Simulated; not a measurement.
# Ge_Li in LiF (Fm-3m), charge +2, part 2 of 2

Aim: the structure, spin and electronic states of Ge_Li in LiF (Fm-3m) with charge +2. The model is a cell of 54 host atoms with 1 Li taken out and 1 Ge put in.

Plane-wave PAW DFT, PBEsol; relaxation and single points of a defect supercell at fixed charge in a uniform background.

So far: The structure; Geometry, PBEsol.

## (3) Levels and charges at this geometry

Level of this step: plane-wave PAW DFT, PBEsol; single point of a charged defect supercell on the structure relaxed with PBEsol; PAW set soft_1.

Defect states can disperse in a cell of this size, so the energy is taken again at a 2×2×2 shifted mesh, on the relaxed structure. This run also reports how far each state near the gap is spread, and the spin density at the nuclei.

The sampling is now a 2×2×2 shifted mesh.

qp2_M1.point/input.yaml reads:

```yaml
crystal:
  checkpoint: "../qp2_M1.relax.run"
  host: checkpoint
total_charge: 2
basis:
  ecutwfc: 420
  xc_grid: 2
hamiltonian:
  xc: pbesol
  pseudopotentials: { kind: paw, paw: { folder: soft_1 }, xc_functional: pbe }
kpoints:
  mp_grid: { grid: [2, 2, 2], shift: [0.5, 0.5, 0.5] }
magnetization:
  spin_polarized: true
  initial_magnetization: 1
  spin_locking: { lock_magnetization: hard }
scf:
  occupations: { method: fermi_dirac, width: 0.01 }
  max_iter: 60
output:
  forces: true
  eigenvalues: true
  charged_corrections:
    epsilon: 2.09
    static_epsilon: 9.46
    defect_position: [0.666667, 0.666667, 0.333333]
  eigenstates: { localisation: true }
  populations: true
  efg: {}
checkpoint:
  read: "../qp2_M1.relax.run"
  write: "../qp2_M1.point.run"
  compress: false
  write_wavefunctions: false
  write_every: 100000
```

Launch:

```sh
dft run input.yaml --threads 4 --pin off --max-ram 7536MiB --backend cpu --events-out ev --progress --plain --runs-dir out
```

Numbers of over 12 decimals in the logs are rounded to 6 here.

What it wrote:

```text
[...]
crystal.checkpoint: the structure is that of <dir>, a `relax` run, at its step 5: its result, under pbesol at a charge of 2 e; 54 atoms read, 0 with a starting moment; crystal.structure_sha256 for this input is
[...]
Crystal: 54 atoms, lattice volume = 434.138 Å³
Basis set: ecut = 420 eV, 8441 PW (Γ), exchange–correlation on 120×120×120 points (8 copies of the dense FFT grid, shifted against one another)
Bands: 194, of which v1, the nominal top of the filled ones, is band 140 counted from 1 (139 counted from 0)
Symmetry: 1 space group operations
[...]
k-points: 4 of 8 (time reversal used)
[...]
Starting moments: Σ|m| = 1 μB on 54 of 54 sites; this step starts from the density that it was given
[...]
SCF iter   6: F=-31232.979624 eV  HF=-31232.979624 eV  |F-HF|=9.01e-9  |Δ(HF+E_count)|=   5.91e-8  Δρ=1.38e-6 (↑1.38e-6 ↓1.31e-6)  dr2=2.14e-8  dr2_m=4.93e-10  M=1.000 μB ∫|m|=1.140 μB  ethr=3.58e-11  ⟨swp⟩=3.5  Hψ=3612  notcnv=0
SCF 1 converged in 6 iterations: F = -31232.979624 eV  dr2 = 2.14e-8
[...]
SCF converged after 6 iterations
Stability checked in part: among states of this total moment the steps that led to this state did not find it unstable. No probe was made; neither looks for a lower state of another moment (fixed_total_moment; see scf.lower_state_search)
Magnetization: 1.0000 μB (140.0000 up, 139.0000 down)
Absolute magnetization: 1.0473 μB (∫|ρ↑−ρ↓|, with the PAW one-centre terms)
[...]
Per-site moments (μB) at R_I (Å): [(0.00106641, 0.797895), (0.00102487, 0.789242), (9.670619728567702e-6, 0.827736), [... 51 left out ...]
Free energy (F): -31232.979624 eV
[...]
Internal energy: -31232.979624 eV  (E = F + TS)
E sigma→0 (E₀):  -31232.979624 eV
Fermi energy:    5.199868 (↑ 7.501734, ↓ 3.465858) eV
[...]
--- Forces (eV/Å), atoms counted from 1 ---
  atom   1  Li     0.00166506     0.00227800     0.00118343
  atom   2  F     -0.00101605    -0.00058620    -0.00024685
  [... 6 atoms left out ...]
  atom   9  Li     0.00544529    -0.00450032     0.00023767
  [... 3 atoms left out ...]
  atom  13  Li     0.00457904    -0.00286513    -0.00664482
  [... 1 atom left out ...]
  atom  15  Li    -0.00256339    -0.00796311    -0.00387365
  [... 12 atoms left out ...]
  atom  28  F      0.00358069     0.00275522    -0.04972816
  [... 3 atoms left out ...]
  atom  32  F      0.00100393    -0.04802372     0.00295673
  [... 1 atom left out ...]
  atom  34  F      0.04578011    -0.00120387    -0.00261751
  [... 9 atoms left out ...]
  atom  44  F     -0.05517584     0.00025840     0.00122292
  [... 1 atom left out ...]
  atom  46  F     -0.00260986     0.04999594    -0.00113238
  [... 3 atoms left out ...]
  atom  50  F      0.00031578     0.00174088     0.04743970
  atom  51  Ge     0.00456190     0.00217719     0.00212198
  [... 3 atoms left out ...]
  max |Σ_I F_I| component: 8.37e-7 eV/Å
--- PAW observables at the nuclei: V_zz in 10²¹ V/m², potentials from the cell's mean, atoms counted from 1 ---
  [... 16 lines on atoms farther from the defect left out ...]
  atom   9  Li V_zz =    +0.090140   η = 0.6879   by run symmetry: allowed
            electrostatic potential = -167.271696 V   contact ρ = 93.001648 e/Å³   contact ρ_s (e/Å³): all electrons +0.001096, valence +0.001069
  [... 6 lines on atoms farther from the defect left out ...]
  atom  13  Li V_zz =    +0.089881   η = 0.6771   by run symmetry: allowed
[...]
atom  15  Li V_zz =    +0.090002   η = 0.6825   by run symmetry: allowed
[...]
atom  28  F  V_zz =    +8.084238   η = 0.0003   by run symmetry: allowed
[...]
atom  32  F  V_zz =    +8.082182   η = 0.0002   by run symmetry: allowed
[...]
atom  34  F  V_zz =    +8.062017   η = 0.0003   by run symmetry: allowed
[...]
atom  44  F  V_zz =    +8.093863   η = 0.0005   by run symmetry: allowed
[...]
atom  46  F  V_zz =    +8.069960   η = 0.0013   by run symmetry: allowed
[...]
atom  50  F  V_zz =    +8.070284   η = 0.0003   by run symmetry: allowed
[...]
atom  51  Ge V_zz =    -0.013250   η = 0.3445   by run symmetry: allowed
[...]
--- Charged-cell corrections in eV (Makov–Payne, q = +2.000 e, ε = 2.090 of the electrons, 9.460 with the ions) ---
[...]
E_corr1          = +5.256127  (monopole, q²α_M/2εL)
  F Makov-Payne    = n/a  (the rows are of the electrons' constant alone; dft place-levels tells what screens the charge)
[...]
--- Band table (eV; the first three rows and the last of 8) ---
[...]
[... further k-points left out ...]
--- Löwdin populations: 54 sites ---
  site symbol       q [e]    m [muB]
     0     Li      2.2120     0.0013
     1      F      7.7148     0.0012
  [... 6 atoms left out ...]
     8     Li      2.2143     0.0024
  [... 3 atoms left out ...]
    12     Li      2.2143     0.0024
  [... 1 atom left out ...]
    14     Li      2.2143     0.0024
  [... 12 atoms left out ...]
    27      F      7.5267     0.0796
  [... 3 atoms left out ...]
    31      F      7.5268     0.0797
  [... 1 atom left out ...]
    33      F      7.5272     0.0799
  [... 9 atoms left out ...]
    43      F      7.5264     0.0794
  [... 1 atom left out ...]
    45      F      7.5270     0.0796
  [... 3 atoms left out ...]
    49      F      7.5270     0.0797
    50     Ge     12.7600     0.4574
  [... 3 atoms left out ...]
  spilling = 0.005487 (of n_electrons = 279.000000)
```

Run time: 44 s. Hardware: 4 threads of Arm Neoverse V2, shared host; peak memory 2 GiB.

The column dr2 measures how far the density is from self-consistency, as an energy; F and HF (Harris–Foulkes) agree once it is small.

Under PBEsol at a 2×2×2 shifted mesh the largest force component on this structure is 0.06 eV/Å.

States next to the filling edge at the first k-point, on the run's own zero (eigenstates.tsv). The participation number counts the atoms that a state is spread over, of 54; bands count from 0.

```csv
spin,band,energy (eV),occupation,participation,largest share on,share
down,133,1.361,1.00,14.1,F54,0.13
down,134,1.387,1.00,18.2,F8,0.08
down,135,1.442,1.00,16.6,F2,0.10
down,136,1.442,1.00,16.5,F12,0.10
down,137,1.496,1.00,19.9,F26,0.07
down,138,1.496,1.00,19.8,F26,0.07
down,139,5.424,0.00,5.5,Ge51,0.36
down,140,10.337,0.00,10.8,Ge51,0.25
down,141,10.531,0.00,8.3,Ge51,0.29
down,142,10.532,0.00,8.3,Ge51,0.29
down,143,11.310,0.00,52.6,Ge51,0.04
up,134,1.385,1.00,18.1,F8,0.08
up,135,1.441,1.00,16.5,F2,0.10
up,136,1.441,1.00,16.5,F12,0.10
up,137,1.493,1.00,19.6,F26,0.08
up,138,1.493,1.00,19.4,F26,0.08
up,139,4.901,1.00,5.5,Ge51,0.35
up,140,10.028,0.00,8.6,Ge51,0.29
up,141,10.182,0.00,7.1,Ge51,0.32
up,142,10.183,0.00,7.1,Ge51,0.32
up,143,11.267,0.00,53.2,Ge51,0.03
up,144,12.147,0.00,45.9,F26,0.03
```

Under PBEsol at the first k-point of a 2×2×2 shifted mesh, the highest filled state is spin up, spread over 6 of 54 atoms, and the lowest empty one, 0.52 eV above it, is spin down, spread over 5 of 54 atoms.

Löwdin populations of the atoms near the centre, and their excess over far atoms of the same element, which can also hold differences between inequivalent host sites (the log counts sites from 0):

```csv
atom,distance from the centre (Å),electrons,excess
Ge51,0.00,12.760,-
F44,1.98,7.526,-0.189
F46,1.98,7.527,-0.188
F50,1.98,7.527,-0.188
F28,1.98,7.527,-0.188
F32,1.98,7.527,-0.188
F34,1.98,7.527,-0.188
Li9,2.97,2.214,0.001
```

The largest moments in the atoms' spheres: Ge51 0.23, F34 0.08, F32 0.08, F50 0.08, F46 0.08, F28 0.08 μB.

Isotropic hyperfine couplings from the contact spin densities (Fermi contact term with core polarisation, no dipolar part), the largest:

```csv
atom,isotope,distance from the centre (Å),contact spin density (e/Å³),A (MHz)
Ge51,73Ge,0.00,70.0,-1621.8
F34,19F,1.98,1.03,640.0
F32,19F,1.98,1.02,638.5
F50,19F,1.98,1.02,638.1
F28,19F,1.98,1.02,637.8
F46,19F,1.98,1.02,637.2
F44,19F,1.98,1.02,636.1
F22,19F,4.48,0.00848,5.3
F36,19F,4.48,0.00848,5.3
F18,19F,4.48,0.00846,5.3
```

From the caveats of place-levels on the PBEsol run of this state at a 2×2×2 shifted mesh, each cut to its opening words:

- charge +2 (1 μB): it parts from the run at its places by a charge that spreads by about 1.6 Å along one vector (1.2 Å or more is wide), by its potential at epsilon 2.09, taken [...]
- charge +2 (1 μB): its alignment with the host at atomic sites is doubtful: the cell is too small to show whether the defect's potential has decayed: take a larger one

## (4) Outcome

| Item | Value |
| --- | --- |
| charge | +2 |
| total moment | 1.00 μB, locked in the input |
| energy gained in the first finished relaxation of this state as set up | 2.01 eV, from the randomly displaced start |
| largest displacement from the ideal sites | 0.15 Å |
| neighbours of Ge51 | F 1.98, F 1.98, F 1.98, F 1.98, F 1.98, F 1.98 Å |
| correction by place-levels, image charge and alignment (PBEsol) | 2.11 eV |
| move of Ge51 off its site | 0.00 Å |
| highest filled state at the first k-point | spin up, spread over 6 of 54 atoms |
| lowest empty state at the first k-point | 0.52 eV above it, spin down, spread over 5 of 54 atoms |
| largest moment in an atom's sphere | 0.23 μB on Ge51 |
| largest contact hyperfine coupling | -1622 MHz (73Ge, Ge51) |

In words: At charge +2 the cell relaxes by 2.01 eV from its start (a figure that depends in part on that start) in its first finished relaxation; after the last one (PBEsol) atoms stand up to 0.15 Å from the ideal sites; at the first k-point the highest filled state is spread over 6 of 54 atoms and the lowest empty one lies 0.52 eV above it. place-levels (PBEsol) holds charge +2 at 1 μB, and puts (+2/+1) at 2.29 eV above the valence top, with a gap of 9.06 eV. The energy fell by 2.008 eV from the randomly displaced start; against the sites as typed, Li49 ends farthest off, by 0.15 Å. Against a neutral run at the same places, place-levels reads the difference in charge as wide (1.59 Å where it is widest against the cell, wide from 1.20 Å); the carrier so read can be that of either run. Limits: the images are only 8.5 Å apart; PBEsol makes the gap too small and tends to spread out bound carriers.

[Logs are printed without paths, hosts, clocks, repeated set-up lines and the standing remarks that a program may print on its own settings, such as how far it seeks lower states.]

[Hosts, paths, dates, database ids (printed as entryN), source tags and the programs' standing remarks are cut or masked in the printed files.]

[A defect's name tells the site on which it was built; relaxed atoms can leave that site.]

[For some hosts the program warned that the k-mesh of the response run may be too coarse for force constants and the static dielectric constant; such warnings are not shown here.]
